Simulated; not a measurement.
**Preparing Li9S3N (Pm-3m) as a host crystal**

Aim: the runs on the perfect crystal Li9S3N (Pm-3m) that a defect calculation needs first.

Method: plane-wave PAW DFT, LDA; relaxation of the host's cell and atoms, in the first sound run; inputs show where later runs differ.

Most raw output is cut from this account.

## Step 1: Starting point

It takes space group Pm-3m (No. 221, cubic). Conventional cell: a = 5.456 Å, b = 5.456 Å, c = 5.456 Å, α = 90.00°, β = 90.00°, γ = 90.00°. Nearest to Li lie 1 N at 2.05 Å and 3 Li at 2.37 Å and 3 S at 2.48 Å. Li has 8 Li at 2.68 Å and 6 S at 2.73 Å nearest. S has 10 Li at 2.48 to 2.73 Å nearest. Nearest to N lie 8 Li at 2.05 Å. Farther neighbours and most contacts between anions are not listed.

## Step 2: Host cell relaxation

Lattice and positions are set free, within the symmetry that the program keeps.

cell/input.yaml

```yaml
crystal:
  lattice:
    - [5.4557758, 0.0, 0.0]
    - [0.0, 5.4557758, 0.0]
    - [0.0, 0.0, 5.4557758]
  atoms:
    - { symbol: Li, position: [0.78313972, 0.21686028, 0.78313972] }
    - { symbol: Li, position: [0.21686028, 0.21686028, 0.21686028] }
    - { symbol: Li, position: [0.78313972, 0.78313972, 0.78313972] }
    - { symbol: Li, position: [0.21686028, 0.78313972, 0.21686028] }
    - { symbol: Li, position: [0.78313972, 0.21686028, 0.21686028] }
    - { symbol: Li, position: [0.78313972, 0.78313972, 0.21686028] }
    - { symbol: Li, position: [0.5, 0.5, 0.5] }
    - { symbol: Li, position: [0.21686028, 0.78313972, 0.78313972] }
    - { symbol: Li, position: [0.21686028, 0.21686028, 0.78313972] }
    - { symbol: S, position: [0.5, 0.5, 0.0] }
    - { symbol: S, position: [0.0, 0.5, 0.5] }
    - { symbol: S, position: [0.5, 0.0, 0.5] }
    - { symbol: "N", position: [0.0, 0.0, 0.0] }
basis:
  ecutwfc: 420
  xc_grid: 2
hamiltonian:
  xc: lda
kpoints:
  mp_grid: { grid: [5, 5, 5] }
scf:
  occupations: { method: fixed }
  max_iter: 100
relax:
  f_tol: 0.005
  max_steps: 60
  cell: {}
output:
  forces: true
  stress: true
checkpoint:
  write: "../cell.run"
  compress: false
  write_wavefunctions: false
  write_every: 100000
```

Run with:

```
$ dft run input.yaml --threads 4 --pin off --max-ram 7536MiB --backend cpu --events-out ev --progress --plain --runs-dir out
```

Run time: 2.8 s. Hardware: 4 threads of Intel Xeon 6975P-C (Granite Rapids), shared host; peak memory 0.52 GiB; 9.3 s of CPU time.

Step by step:

```
step  energy less that of the first step (eV)  largest force component (eV/Å)  pressure (GPa)  volume (Å³)
   1                                   0.0000                          0.0178           -2.48       162.39
   2                                  -0.0538                          0.0369           -1.04       157.54
   3                                  -0.0660                          0.0157            0.12       154.35
   4                                  -0.0663                          0.0021            0.01       154.61
  5*                                  -0.0631                          0.0021           -0.02       154.61
```

Relaxation steps marked * repeat the geometry before them on a plane-wave basis chosen anew for their cell, so energy and pressure can jump there.

The run keeps the 48 symmetry operations that it works with, so distortions that break them were not tested.

```
conventional cell, symmetrised  before  after  change
                         a (Å)   5.456  5.367  -1.6 %
                         b (Å)   5.456  5.367  -1.6 %
                         c (Å)   5.456  5.367  -1.6 %
              volume (Å³/atom)   12.49  11.89  -4.8 %
```

This step gave:

```
pressure : -0.02144 GPa
```

The relaxation ends with a largest force component of 0.0021 eV/Å and a pressure of -0.02 GPa.

## Step 3: Primitive cell on a dense mesh

A dense mesh gives the host's converged energy, against which the supercell's sampling is tested.

This step: plane-wave PAW DFT, LDA; single point of the host's primitive cell on a dense mesh.

dense/input.yaml

```yaml
crystal:
  lattice:
    - [5.3671407207, 0.0, 0.0]
    - [0.0, 5.3671407207, 0.0]
    - [0.0, 0.0, 5.3671407207]
  atoms:
    - { symbol: Li, position: [0.782916319, 0.217083681, 0.782916319] }
    - { symbol: Li, position: [0.217083681, 0.217083681, 0.217083681] }
    - { symbol: Li, position: [0.782916319, 0.782916319, 0.782916319] }
    - { symbol: Li, position: [0.217083681, 0.782916319, 0.217083681] }
    - { symbol: Li, position: [0.782916319, 0.217083681, 0.217083681] }
    - { symbol: Li, position: [0.782916319, 0.782916319, 0.217083681] }
    - { symbol: Li, position: [0.5, 0.5, 0.5] }
    - { symbol: Li, position: [0.217083681, 0.782916319, 0.782916319] }
    - { symbol: Li, position: [0.217083681, 0.217083681, 0.782916319] }
    - { symbol: S, position: [0.5, 0.5, 0.0] }
    - { symbol: S, position: [0.0, 0.5, 0.5] }
    - { symbol: S, position: [0.5, 0.0, 0.5] }
    - { symbol: "N", position: [0.0, 0.0, 0.0] }
basis:
  ecutwfc: 420
  xc_grid: 2
hamiltonian:
  xc: lda
kpoints:
  mp_grid: { grid: [5, 5, 5] }
scf:
  occupations: { method: fermi_dirac, width: 0.01 }
  max_iter: 80
```

Wall time 0.51 s (4 threads); peak memory 0.47 GiB.

## Step 4: Self-consistent run

This step: plane-wave PAW DFT, LDA; single point of the defect-free supercell, a test of its k-points.

System of this step: Li9S3N (Pm-3m). The cell holds 78 atoms: 54 Li, 18 S and 6 N. Cell: a = 12.001 Å, b = 7.590 Å, c = 10.734 Å, α = 90.0°, β = 90.0°, γ = 108.4°.

pristine.sampling/input.yaml

```yaml
crystal:
  lattice:
    - [10.7342814415, 5.3671407207, 0.0]
    - [-5.3671407207, 5.3671407207, 0.0]
    - [0.0, 0.0, 10.7342814415]
  atoms:
    - { symbol: Li, position: [0.0, 0.217083681, 0.3914581595] }
    - { symbol: Li, position: [0.3333333333, 0.8837503477, 0.3914581595] }
    - { symbol: Li, position: [0.6666666667, 0.5504170143, 0.3914581595] }
    - { symbol: Li, position: [0.144722454, 0.072361227, 0.1085418405] }
    - { symbol: Li, position: [0.4780557873, 0.7390278937, 0.1085418405] }
    - { symbol: Li, position: [0.8113891207, 0.4056945603, 0.1085418405] }
    - { symbol: Li, position: [0.1886108793, 0.5943054397, 0.3914581595] }
    - { symbol: Li, position: [0.5219442127, 0.2609721063, 0.3914581595] }
    - { symbol: Li, position: [0.855277546, 0.927638773, 0.3914581595] }
    - { symbol: Li, position: [0.0, 0.782916319, 0.1085418405] }
    - { symbol: Li, position: [0.3333333333, 0.4495829857, 0.1085418405] }
    - { symbol: Li, position: [0.6666666667, 0.1162496523, 0.1085418405] }
    - { symbol: Li, position: [0.0, 0.217083681, 0.1085418405] }
    - { symbol: Li, position: [0.3333333333, 0.8837503477, 0.1085418405] }
    - { symbol: Li, position: [0.6666666667, 0.5504170143, 0.1085418405] }
    - { symbol: Li, position: [0.1886108793, 0.5943054397, 0.1085418405] }
    - { symbol: Li, position: [0.5219442127, 0.2609721063, 0.1085418405] }
    - { symbol: Li, position: [0.855277546, 0.927638773, 0.1085418405] }
    - { symbol: Li, position: [0.0, 0.5, 0.25] }
    - { symbol: Li, position: [0.3333333333, 0.1666666667, 0.25] }
    - { symbol: Li, position: [0.6666666667, 0.8333333333, 0.25] }
    - { symbol: Li, position: [0.0, 0.782916319, 0.3914581595] }
    - { symbol: Li, position: [0.3333333333, 0.4495829857, 0.3914581595] }
    - { symbol: Li, position: [0.6666666667, 0.1162496523, 0.3914581595] }
    - { symbol: Li, position: [0.144722454, 0.072361227, 0.3914581595] }
    - { symbol: Li, position: [0.4780557873, 0.7390278937, 0.3914581595] }
    - { symbol: Li, position: [0.8113891207, 0.4056945603, 0.3914581595] }
    - { symbol: S, position: [0.0, 0.5, 0.0] }
    - { symbol: S, position: [0.3333333333, 0.1666666667, 0.0] }
    - { symbol: S, position: [0.6666666667, 0.8333333333, 0.0] }
    - { symbol: S, position: [0.1666666667, 0.3333333333, 0.25] }
    - { symbol: S, position: [0.5, 0.0, 0.25] }
    - { symbol: S, position: [0.8333333333, 0.6666666667, 0.25] }
    - { symbol: S, position: [0.1666666667, 0.8333333333, 0.25] }
    - { symbol: S, position: [0.5, 0.5, 0.25] }
    - { symbol: S, position: [0.8333333333, 0.1666666667, 0.25] }
    - { symbol: "N", position: [0.0, 0.0, 0.0] }
    - { symbol: "N", position: [0.3333333333, 0.6666666667, 0.0] }
    - { symbol: "N", position: [0.6666666667, 0.3333333333, 0.0] }
    - { symbol: Li, position: [0.0, 0.217083681, 0.8914581595] }
    - { symbol: Li, position: [0.3333333333, 0.8837503477, 0.8914581595] }
    - { symbol: Li, position: [0.6666666667, 0.5504170143, 0.8914581595] }
    - { symbol: Li, position: [0.144722454, 0.072361227, 0.6085418405] }
    - { symbol: Li, position: [0.4780557873, 0.7390278937, 0.6085418405] }
    - { symbol: Li, position: [0.8113891207, 0.4056945603, 0.6085418405] }
    - { symbol: Li, position: [0.1886108793, 0.5943054397, 0.8914581595] }
    - { symbol: Li, position: [0.5219442127, 0.2609721063, 0.8914581595] }
    - { symbol: Li, position: [0.855277546, 0.927638773, 0.8914581595] }
    - { symbol: Li, position: [0.0, 0.782916319, 0.6085418405] }
    - { symbol: Li, position: [0.3333333333, 0.4495829857, 0.6085418405] }
    - { symbol: Li, position: [0.6666666667, 0.1162496523, 0.6085418405] }
    - { symbol: Li, position: [0.0, 0.217083681, 0.6085418405] }
    - { symbol: Li, position: [0.3333333333, 0.8837503477, 0.6085418405] }
    - { symbol: Li, position: [0.6666666667, 0.5504170143, 0.6085418405] }
    - { symbol: Li, position: [0.1886108793, 0.5943054397, 0.6085418405] }
    - { symbol: Li, position: [0.5219442127, 0.2609721063, 0.6085418405] }
    - { symbol: Li, position: [0.855277546, 0.927638773, 0.6085418405] }
    - { symbol: Li, position: [0.0, 0.5, 0.75] }
    - { symbol: Li, position: [0.3333333333, 0.1666666667, 0.75] }
    - { symbol: Li, position: [0.6666666667, 0.8333333333, 0.75] }
    - { symbol: Li, position: [0.0, 0.782916319, 0.8914581595] }
    - { symbol: Li, position: [0.3333333333, 0.4495829857, 0.8914581595] }
    - { symbol: Li, position: [0.6666666667, 0.1162496523, 0.8914581595] }
    - { symbol: Li, position: [0.144722454, 0.072361227, 0.8914581595] }
    - { symbol: Li, position: [0.4780557873, 0.7390278937, 0.8914581595] }
    - { symbol: Li, position: [0.8113891207, 0.4056945603, 0.8914581595] }
    - { symbol: S, position: [0.0, 0.5, 0.5] }
    - { symbol: S, position: [0.3333333333, 0.1666666667, 0.5] }
    - { symbol: S, position: [0.6666666667, 0.8333333333, 0.5] }
    - { symbol: S, position: [0.1666666667, 0.3333333333, 0.75] }
    - { symbol: S, position: [0.5, 0.0, 0.75] }
    - { symbol: S, position: [0.8333333333, 0.6666666667, 0.75] }
    - { symbol: S, position: [0.1666666667, 0.8333333333, 0.75] }
    - { symbol: S, position: [0.5, 0.5, 0.75] }
    - { symbol: S, position: [0.8333333333, 0.1666666667, 0.75] }
    - { symbol: "N", position: [0.0, 0.0, 0.5] }
    - { symbol: "N", position: [0.3333333333, 0.6666666667, 0.5] }
    - { symbol: "N", position: [0.6666666667, 0.3333333333, 0.5] }
basis:
  ecutwfc: 420
  xc_grid: 2
hamiltonian:
  xc: lda
kpoints:
  mp_grid: { grid: [1, 1, 1] }
scf:
  occupations: { method: fermi_dirac, width: 0.01 }
  max_iter: 80
```

The job ended after 1.5 s (4 threads; peak memory 0.89 GiB).

Numbers from this step:

- energy over dense mesh: 0.04054 eV/atom

## Step 5: Defect free supercell relaxed from its symmetric sites

This cell, the one that will hold the defects, is built from the relaxed host. Its coarser k-points can move the atoms a little, so it is relaxed from the symmetric sites, as the reference for the test of stability.

This step: plane-wave PAW DFT, LDA; relaxation of the defect-free supercell from its symmetric sites.

pristine.symmetric/input.yaml, as its differences from pristine.sampling/input.yaml of step 4:

```diff
@@ -94 +94,12 @@
   max_iter: 80
+output:
+  forces: true
+relax:
+  f_tol: 0.01
+  max_steps: 60
+  escape_saddle: false
+checkpoint:
+  write: "../pristine.symmetric.run"
+  compress: false
+  write_wavefunctions: false
+  write_every: 100000
```

Elapsed: 4.6 s, on 4 threads; peak memory 0.92 GiB.

Relaxation path:

```
step  energy less that of the first step (eV)  largest force component (eV/Å)
   1                                   0.0000                          0.0749
   2                                  -0.0135                          0.0333
   3                                  -0.0182                          0.0088
```

The run keeps the 48 symmetry operations that it works with, so distortions that break them were not tested.

The atoms that moved most (Å):

```
atom      dx      dy      dz  length
Li50   0.003  -0.003  -0.013   0.014
Li54  -0.003   0.003  -0.013   0.014
Li11   0.003  -0.003  -0.013   0.014
Li15  -0.003   0.003  -0.013   0.014
Li23   0.003  -0.003   0.013   0.014
 Li3  -0.003   0.003   0.013   0.014
Li62   0.003  -0.003   0.013   0.014
Li42  -0.003   0.003   0.013   0.014
```

The relaxation ends 0.2 meV an atom lower, with a largest force component of 0.0088 eV/Å.

## Step 6: Defect free supercell relaxed from displaced atoms

This step: plane-wave PAW DFT, LDA; relaxation of the defect-free supercell from random displacements, a test of the host's stability.

pristine.rattled/input.yaml, as its differences from pristine.symmetric/input.yaml of step 5:

```diff
@@ -98,6 +98,6 @@
   f_tol: 0.01
-  max_steps: 60
-  escape_saddle: false
+  max_steps: 120
+  random_displacement: { amplitude: 0.08, seed: 57 }
 checkpoint:
-  write: "../pristine.symmetric.run"
+  write: "../pristine.rattled.run"
   compress: false
```

It took 8 s on 4 threads; peak memory 0.94 GiB.

Step by step:

```
step  energy less that of the first step (eV)  largest force component (eV/Å)
   1                                   0.0000                          0.7954
   2                                  -0.9458                          0.4321
   3                                  -1.1901                          0.0547
   4                                  -1.1974                          0.0139
   5                                  -1.1983                          0.0081
```

The atoms that moved most (Å, from the sites as typed, ahead of the random displacement, the mean shift of all atoms taken out):

```
atom      dx      dy      dz  length
Li61   0.005  -0.006   0.019   0.021
Li40  -0.006   0.006   0.019   0.021
Li48   0.007   0.007  -0.015   0.018
Li11   0.004  -0.006  -0.016   0.018
Li12   0.005  -0.004  -0.016   0.018
Li22   0.004  -0.004   0.017   0.018
Li64  -0.007  -0.008  -0.014   0.018
Li14  -0.003   0.006  -0.016   0.017
```

The relaxation ends 15 meV an atom lower than the displaced start, with a largest force component of 0.0081 eV/Å.

## Step 7: Summary of results

```yaml
primitive_cell_vectors_lengths: 5.367, 5.367, 5.367 Å
supercell_relaxed_in_its_symmetry_less_the_displaced_and_relaxed_one: 0.000 eV
energy_an_atom_at_the_zone_centre_alone_less_that_on_the_dense_mesh: 0.041 eV
```

What this shows: Step 2: The cell shrank by 4.8 % in volume. Step 5: From the first step to the last the energy fell by 0.018 eV, and the largest move was 0.014 Å (Li50 and 23 other atoms alike). Step 6: The energy fell by 1.198 eV from the randomly displaced start; against the sites as typed, Li61 ends farthest off, by 0.02 Å, once the mean shift is taken out. The displaced cell ends within 0.01 eV of the symmetric one relaxed in its symmetry, so no lower structure shows in this supercell. All at zero temperature.

[Logs are printed without paths, hosts, clocks, repeated set-up lines and the standing remarks that a program may print on its own settings, such as how far it seeks lower states.]

[Hosts, paths, dates, database ids (printed as entryN), source tags and the programs' standing remarks are cut or masked in the printed files.]

[Runs of the host that timed out are not shown.]

[For some hosts the program warned that the k-mesh of the response run may be too coarse for force constants and the static dielectric constant; such warnings are not always shown.]

[The program warned that the k-mesh of a response run behind this text may be too coarse: force constants, and the static dielectric constant and all else formed from them, are not shown converged.]
